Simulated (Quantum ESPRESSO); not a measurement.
# Band extrema and thermoelectric coefficients of CsH, part 2 of 5

Aim: where do the bands of CsH have their extrema, how heavy are electrons and holes, and what Seebeck coefficient follows?

Quantum ESPRESSO 7.5; DFT LDA, scalar-relativistic, plane waves, GBRV ultrasoft pseudopotentials.

So far, gap on the ground-state mesh (eV): step 2 (a first look on a coarse mesh) 2.30.

## Step 3: Relaxing the structure

Band edges move by tens of meV for each per cent of volume, so cell and ions are relaxed before anything is read from the bands.

Input file relax.in:

```
 &control
    calculation='vc-relax',
    prefix='x',
    outdir='./tmp',
    pseudo_dir='./pseudo',
    tprnfor=.true.,
    tstress=.true.,
    forc_conv_thr=2.0d-05,
    etot_conv_thr=1.0d-07,
    nstep=40,
 /
 &system
    ibrav=0,
    nat=2,
    ntyp=2,
    ecutwfc=40.0,
    ecutrho=240.0,
    occupations='fixed',
    nbnd=7,
 /
 &electrons
    conv_thr=1.0d-11,
    mixing_beta=0.7,
    electron_maxstep=100,
 /
 &ions
 /
 &cell
    press_conv_thr=0.1,
 /
ATOMIC_SPECIES
 Cs    132.9055  Cs.upf
 H       1.0080  H.upf
CELL_PARAMETERS angstrom
     3.818409000    0.000000000    0.000000000
     0.000000000    3.818409000    0.000000000
     0.000000000    0.000000000    3.818409000
ATOMIC_POSITIONS crystal
 Cs     0.000000000   0.000000000   0.000000000
 H      0.500000000   0.500000000   0.500000000
K_POINTS automatic
 6 6 6 0 0 0
```

On the command line:

```sh
$ OMP_NUM_THREADS=1 mpirun -n 4 pw.x -nk 4 -in relax.in > relax.out
```

Log:

```text
[banner, memory and clock lines left out]
Program PWSCF v.7.5

     Message from routine setup:
     using ibrav=0 with symmetry is DISCOURAGED, use correct ibrav instead

     G-vector sticks info

     bravais-lattice index     =            0
     lattice parameter (alat)  =       7.2157  a.u.
     unit-cell volume          =     375.7024 (a.u.)^3
     number of atoms/cell      =            2
     number of atomic types    =            2
     number of electrons       =        10.00
     number of Kohn-Sham states=            7
     kinetic-energy cutoff     =      40.0000  Ry
     charge density cutoff     =     240.0000  Ry
     scf convergence threshold =      1.0E-11
     mixing beta               =       0.7000
     number of iterations used =            8  plain     mixing
     energy convergence thresh.=      1.0E-07
     force convergence thresh. =      2.0E-05
     press convergence thresh. =      1.0E-01
     Exchange-correlation=  SLA  PZ   NOGX NOGC
                           (   1   1   0   0   0   0   0)
     nstep                     =           40

     celldm(1)=   7.215747  celldm(2)=   0.000000  celldm(3)=   0.000000
     celldm(4)=   0.000000  celldm(5)=   0.000000  celldm(6)=   0.000000

     crystal axes: (cart. coord. in units of alat)
               a(1) = (   1.000000   0.000000   0.000000 )
               a(2) = (   0.000000   1.000000   0.000000 )
               a(3) = (   0.000000   0.000000   1.000000 )

     reciprocal axes: (cart. coord. in units 2 pi/alat)
               b(1) = (  1.000000  0.000000  0.000000 )
               b(2) = (  0.000000  1.000000  0.000000 )
               b(3) = (  0.000000  0.000000  1.000000 )

     PseudoPot. # 1 for Cs read from file:
     ./pseudo/Cs.upf
     Pseudo is Ultrasoft + core correction, Zval =  9.0
     Using radial grid of  905 points,  6 beta functions with:
                l(1) =   0
                l(2) =   0
                l(3) =   1
                l(4) =   1
                l(5) =   2
                l(6) =   2
     Q(r) pseudized with  6 coefficients,  rinner =    1.500   1.500   1.500
                                                       1.500   1.500

     PseudoPot. # 2 for H  read from file:
     ./pseudo/H.upf
     Pseudo is Ultrasoft, Zval =  1.0
     Using radial grid of  615 points,  2 beta functions with:
                l(1) =   0
                l(2) =   0
     Q(r) pseudized with  8 coefficients,  rinner =    0.700

     atomic species   valence    mass     pseudopotential
     Cs                9.00   132.90550     Cs( 1.00)
     H                 1.00     1.00800     H ( 1.00)

     48 Sym. Ops., with inversion, found

   Cartesian axes

     site n.     atom                  positions (alat units)
         1        Cs     tau(   1) = (   0.0000000   0.0000000   0.0000000  )
         2        H      tau(   2) = (   0.5000000   0.5000000   0.5000000  )

     number of k points=    20
                       cart. coord. in units 2pi/alat
        k(    1) = (   0.0000000   0.0000000   0.0000000), wk =   0.0092593
        k(    2) = (   0.0000000   0.0000000   0.1666667), wk =   0.0555556
        k(    3) = (   0.0000000   0.0000000   0.3333333), wk =   0.0555556
        k(    4) = (   0.0000000   0.0000000  -0.5000000), wk =   0.0277778
        k(    5) = (   0.0000000   0.1666667   0.1666667), wk =   0.1111111
        k(    6) = (   0.0000000   0.1666667   0.3333333), wk =   0.2222222
        k(    7) = (   0.0000000   0.1666667  -0.5000000), wk =   0.1111111
        k(    8) = (   0.0000000   0.3333333   0.3333333), wk =   0.1111111
        k(    9) = (   0.0000000   0.3333333  -0.5000000), wk =   0.1111111
        k(   10) = (   0.0000000  -0.5000000  -0.5000000), wk =   0.0277778
        k(   11) = (   0.1666667   0.1666667   0.1666667), wk =   0.0740741
        k(   12) = (   0.1666667   0.1666667   0.3333333), wk =   0.2222222
        k(   13) = (   0.1666667   0.1666667  -0.5000000), wk =   0.1111111
        k(   14) = (   0.1666667   0.3333333   0.3333333), wk =   0.2222222
        k(   15) = (   0.1666667   0.3333333  -0.5000000), wk =   0.2222222
        k(   16) = (   0.1666667  -0.5000000  -0.5000000), wk =   0.0555556
[...]
Dense  grid:    23583 G-vectors     FFT dimensions: (  36,  36,  36)

     Smooth grid:    12965 G-vectors     FFT dimensions: (  30,  30,  30)

     Initial potential from superposition of free atoms

     starting charge       9.9682, renormalised to      10.0000
     Starting wfcs are   14 randomized atomic wfcs

     per-process dynamical memory:    22.1 Mb

     Self-consistent Calculation

     iteration #  1     ecut=    40.00 Ry     beta= 0.70
     Davidson diagonalization with overlap
     ethr =  1.00E-02,  avg # of iterations =  2.5

     total energy              =     -64.16953892 Ry
     estimated scf accuracy    <       0.13979418 Ry

     iteration #  2     ecut=    40.00 Ry     beta= 0.70
     Davidson diagonalization with overlap
     ethr =  1.40E-03,  avg # of iterations =  2.5

     total energy              =     -64.20720661 Ry
     estimated scf accuracy    <       0.01419498 Ry

     iteration #  3     ecut=    40.00 Ry     beta= 0.70
     Davidson diagonalization with overlap
     ethr =  1.42E-04,  avg # of iterations =  2.1

     total energy              =     -64.20935610 Ry
     estimated scf accuracy    <       0.00023771 Ry

     iteration #  4     ecut=    40.00 Ry     beta= 0.70
     Davidson diagonalization with overlap
     ethr =  2.38E-06,  avg # of iterations =  5.2

     total energy              =     -64.20942527 Ry
     estimated scf accuracy    <       0.00007742 Ry

     iteration #  5     ecut=    40.00 Ry     beta= 0.70
     Davidson diagonalization with overlap
     ethr =  7.74E-07,  avg # of iterations =  2.2

     total energy              =     -64.20944052 Ry
     estimated scf accuracy    <       0.00000017 Ry

     iteration #  6     ecut=    40.00 Ry     beta= 0.70
     Davidson diagonalization with overlap
     ethr =  1.70E-09,  avg # of iterations =  7.5

     total energy              =     -64.20944145 Ry
     estimated scf accuracy    <       0.00000007 Ry

     iteration #  7     ecut=    40.00 Ry     beta= 0.70
     Davidson diagonalization with overlap
     ethr =  7.21E-10,  avg # of iterations =  2.0

     total energy              =     -64.20944146 Ry
     estimated scf accuracy    <          1.8E-09 Ry

     iteration #  8     ecut=    40.00 Ry     beta= 0.70
     Davidson diagonalization with overlap
     ethr =  1.81E-11,  avg # of iterations =  3.0

     total energy              =     -64.20944146 Ry
[...]
crystal axes: (cart. coord. in units of alat)
               a(1) = (   0.950658   0.000000   0.000000 )
               a(2) = (   0.000000   0.950658   0.000000 )
               a(3) = (   0.000000   0.000000   0.950658 )

     reciprocal axes: (cart. coord. in units 2 pi/alat)
               b(1) = (  1.051903  0.000000  0.000000 )
               b(2) = (  0.000000  1.051903  0.000000 )
               b(3) = (  0.000000  0.000000  1.051903 )

     PseudoPot. # 1 for Cs read from file:
     ./pseudo/Cs.upf
     Pseudo is Ultrasoft + core correction, Zval =  9.0
     Using radial grid of  905 points,  6 beta functions with:
                l(1) =   0
                l(2) =   0
                l(3) =   1
                l(4) =   1
                l(5) =   2
                l(6) =   2
     Q(r) pseudized with  6 coefficients,  rinner =    1.500   1.500   1.500
                                                       1.500   1.500

     PseudoPot. # 2 for H  read from file:
     ./pseudo/H.upf
     Pseudo is Ultrasoft, Zval =  1.0
     Using radial grid of  615 points,  2 beta functions with:
                l(1) =   0
                l(2) =   0
     Q(r) pseudized with  8 coefficients,  rinner =    0.700

     atomic species   valence    mass     pseudopotential
     Cs                9.00   132.90550     Cs( 1.00)
     H                 1.00     1.00800     H ( 1.00)

     48 Sym. Ops., with inversion, found

   Cartesian axes

     site n.     atom                  positions (alat units)
         1        Cs     tau(   1) = (   0.0000000   0.0000000   0.0000000  )
         2        H      tau(   2) = (   0.4753291   0.4753291   0.4753291  )

     number of k points=    20
                       cart. coord. in units 2pi/alat
[...]
k(   13) = (   0.1753171   0.1753171  -0.5259513), wk =   0.1111111
        k(   14) = (   0.1753171   0.3506342   0.3506342), wk =   0.2222222
        k(   15) = (   0.1753171   0.3506342  -0.5259513), wk =   0.2222222
        k(   16) = (   0.1753171  -0.5259513  -0.5259513), wk =   0.0555556
        k(   17) = (   0.3506342   0.3506342   0.3506342), wk =   0.0740741
        k(   18) = (   0.3506342   0.3506342  -0.5259513), wk =   0.1111111
        k(   19) = (   0.3506342  -0.5259513  -0.5259513), wk =   0.0555556
        k(   20) = (  -0.5259513  -0.5259513  -0.5259513), wk =   0.0092593

     Dense  grid:    20341 G-vectors     FFT dimensions: (  36,  36,  36)

     Smooth grid:    11067 G-vectors     FFT dimensions: (  27,  27,  27)

     Initial potential from superposition of free atoms

     starting charge       9.9682, renormalised to      10.0000
     Starting wfcs are   14 randomized atomic wfcs

     per-process dynamical memory:    41.4 Mb

     Self-consistent Calculation

[...]
total energy              =     -64.21357419 Ry
[...]
iteration #  6     ecut=    40.00 Ry     beta= 0.70
     Davidson diagonalization with overlap
     ethr =  5.55E-09,  avg # of iterations =  4.8

     total energy              =     -64.21357489 Ry
     estimated scf accuracy    <       0.00000006 Ry

     iteration #  7     ecut=    40.00 Ry     beta= 0.70
     Davidson diagonalization with overlap
     ethr =  5.96E-10,  avg # of iterations =  3.0

     total energy              =     -64.21357489 Ry
     estimated scf accuracy    <       0.00000003 Ry

     iteration #  8     ecut=    40.00 Ry     beta= 0.70
     Davidson diagonalization with overlap
     ethr =  2.54E-10,  avg # of iterations =  2.2

     total energy              =     -64.21357489 Ry
     estimated scf accuracy    <          1.1E-10 Ry

     iteration #  9     ecut=    40.00 Ry     beta= 0.70
     Davidson diagonalization with overlap
     ethr =  1.07E-12,  avg # of iterations =  6.8

     total energy              =     -64.21357489 Ry
     estimated scf accuracy    <          1.0E-11 Ry

     iteration # 10     ecut=    40.00 Ry     beta= 0.70
     Davidson diagonalization with overlap
     ethr =  1.05E-13,  avg # of iterations =  2.7

     total energy              =     -64.21357489 Ry
     estimated scf accuracy    <          1.1E-12 Ry

     iteration # 11     ecut=    40.00 Ry     beta= 0.70
     Davidson diagonalization with overlap
     ethr =  1.00E-13,  avg # of iterations =  1.0

     total energy              =     -64.21357489 Ry
     estimated scf accuracy    <          2.1E-13 Ry

     iteration # 12     ecut=    40.00 Ry     beta= 0.70
     Davidson diagonalization with overlap
     ethr =  1.00E-13,  avg # of iterations =  1.0

     total energy              =     -64.21357489 Ry
     estimated scf accuracy    <          1.2E-13 Ry

     iteration # 13     ecut=    40.00 Ry     beta= 0.70
     Davidson diagonalization with overlap
     ethr =  1.00E-13,  avg # of iterations =  1.0

     End of self-consistent calculation

[...]
k = 0.0000 0.0000 0.3506 (  1366 PWs)   bands (ev):

[...]
k = 0.0000 0.0000-0.5260 (  1406 PWs)   bands (ev):

[...]
k = 0.0000 0.1753 0.1753 (  1366 PWs)   bands (ev):

[...]
k = 0.0000 0.1753 0.3506 (  1370 PWs)   bands (ev):

[...]
k = 0.0000 0.1753-0.5260 (  1386 PWs)   bands (ev):

[...]
k = 0.0000 0.3506 0.3506 (  1380 PWs)   bands (ev):

[...]
k = 0.0000 0.3506-0.5260 (  1370 PWs)   bands (ev):

[...]
k = 0.0000-0.5260-0.5260 (  1372 PWs)   bands (ev):

[...]
k = 0.1753 0.1753 0.1753 (  1376 PWs)   bands (ev):

[...]
k = 0.1753 0.1753 0.3506 (  1373 PWs)   bands (ev):

[...]
k = 0.1753 0.1753-0.5260 (  1394 PWs)   bands (ev):

   -16.0314  -4.0582  -2.3757  -2.3091   4.8551   9.5615   9.9944

          k = 0.1753 0.3506 0.3506 (  1387 PWs)   bands (ev):

   -15.9741  -3.4621  -3.3548  -2.2824   4.5638   9.5849  10.5891

          k = 0.1753 0.3506-0.5260 (  1380 PWs)   bands (ev):

   -15.9097  -3.8328  -3.2946  -2.2102   4.3824   9.6392  10.1649

          k = 0.1753-0.5260-0.5260 (  1388 PWs)   bands (ev):

   -15.8464  -3.7098  -3.7098  -2.1428   4.0879  10.1826  10.1826

          k = 0.3506 0.3506 0.3506 (  1409 PWs)   bands (ev):

   -15.8534  -3.3003  -3.1919  -3.1919   4.6811   8.9761   8.9761

          k = 0.3506 0.3506-0.5260 (  1388 PWs)   bands (ev):

   -15.7905  -3.6412  -3.1598  -3.1059   4.6816   8.3807   9.0047

          k = 0.3506-0.5260-0.5260 (  1388 PWs)   bands (ev):

   -15.7285  -3.5386  -3.5386  -3.0481   4.7918   8.4456   8.4456

          k =-0.5260-0.5260-0.5260 (  1376 PWs)   bands (ev):

   -15.6672  -3.4478  -3.4478  -3.4478   5.3968   7.8230   7.8230

     highest occupied, lowest unoccupied level (ev):     5.3969    7.8230

!    total energy              =     -64.21357489 Ry
     estimated scf accuracy    <          1.3E-14 Ry

     The total energy is the sum of the following terms:
     one-electron contribution =      -2.18919253 Ry
     hartree contribution      =       4.88920349 Ry
     xc contribution           =     -30.89263987 Ry
     ewald contribution        =     -36.02094598 Ry

     convergence has been achieved in  13 iterations

     Forces acting on atoms (cartesian axes, Ry/au):

     atom    1 type  1   force =     0.00000000    0.00000000    0.00000000
     atom    2 type  2   force =     0.00000000    0.00000000    0.00000000

     Total force =     0.000000     Total SCF correction =     0.000000

     Computing stress (Cartesian axis) and pressure

          total   stress  (Ry/bohr**3)                   (kbar)     P=        0.01
   0.00000005   0.00000000   0.00000000            0.01        0.00        0.00
   0.00000000   0.00000005   0.00000000            0.00        0.01        0.00
   0.00000000   0.00000000   0.00000005            0.00        0.00        0.01

     XML data file, charge density, pseudopotentials, collected wavefunctions
```

It took 11 s on 4 MPI ranks of Arm Neoverse V1, shared host; peak memory 0.08 GiB; 44 s of CPU time.

Relaxation path:

| step | energy less that of the first step (eV) | largest force (eV/Å) | volume (Å³) |
| --- | --- | --- | --- |
| 1 | 0.0000 | 0.0000 | 55.67 |
| 2 | -0.0070 | 0.0000 | 55.10 |
| 3 | -0.0167 | 0.0000 | 54.26 |
| 4 | -0.0297 | 0.0000 | 53.00 |
| 5 | -0.0447 | 0.0000 | 51.15 |
| 6 | -0.0560 | 0.0000 | 48.46 |
| 7 | -0.0565 | 0.0000 | 47.75 |
| 8 | -0.0565 | 0.0000 | 47.83 |
| 9 | -0.0565 | 0.0000 | 47.83 |
| 10 | -0.0562 | 0.0000 | 47.83 |

| conventional cell, symmetrised | before | after | change |
| --- | --- | --- | --- |
| a (Å) | 3.818 | 3.630 | -4.9 % |
| b (Å) | 3.818 | 3.630 | -4.9 % |
| c (Å) | 3.818 | 3.630 | -4.9 % |
| volume (Å³/atom) | 27.84 | 23.92 | -14.1 % |

Final coordinates:

```
Cs H
1.0
     3.63000    0.00000    0.00000
     0.00000    3.63000    0.00000
     0.00000    0.00000    3.63000
Cs H
1 1
Direct
  0.00000 0.00000 0.00000
  0.50000 0.50000 0.50000
```

Numbers from this step:

- free energy: -873.6702 eV
- energy per atom: -436.8351 eV
- volume per atom: 23.92 Å³
- pressure: 0.001 GPa
- gap on the ground-state mesh: 2.426 eV

The cell shrank by 14.1 % in volume.

(Continued in part 3 of 5.)

[Launcher and loader lines and one remark on files are left out of these logs.]

[Logs are printed without paths, hosts, clocks, repeated set-up lines and the standing remarks that a program may print on its own settings, such as how far it seeks lower states.]

[Hosts, paths, dates, database ids (printed as entryN), source tags and the programs' standing remarks are cut or masked in the printed files.]
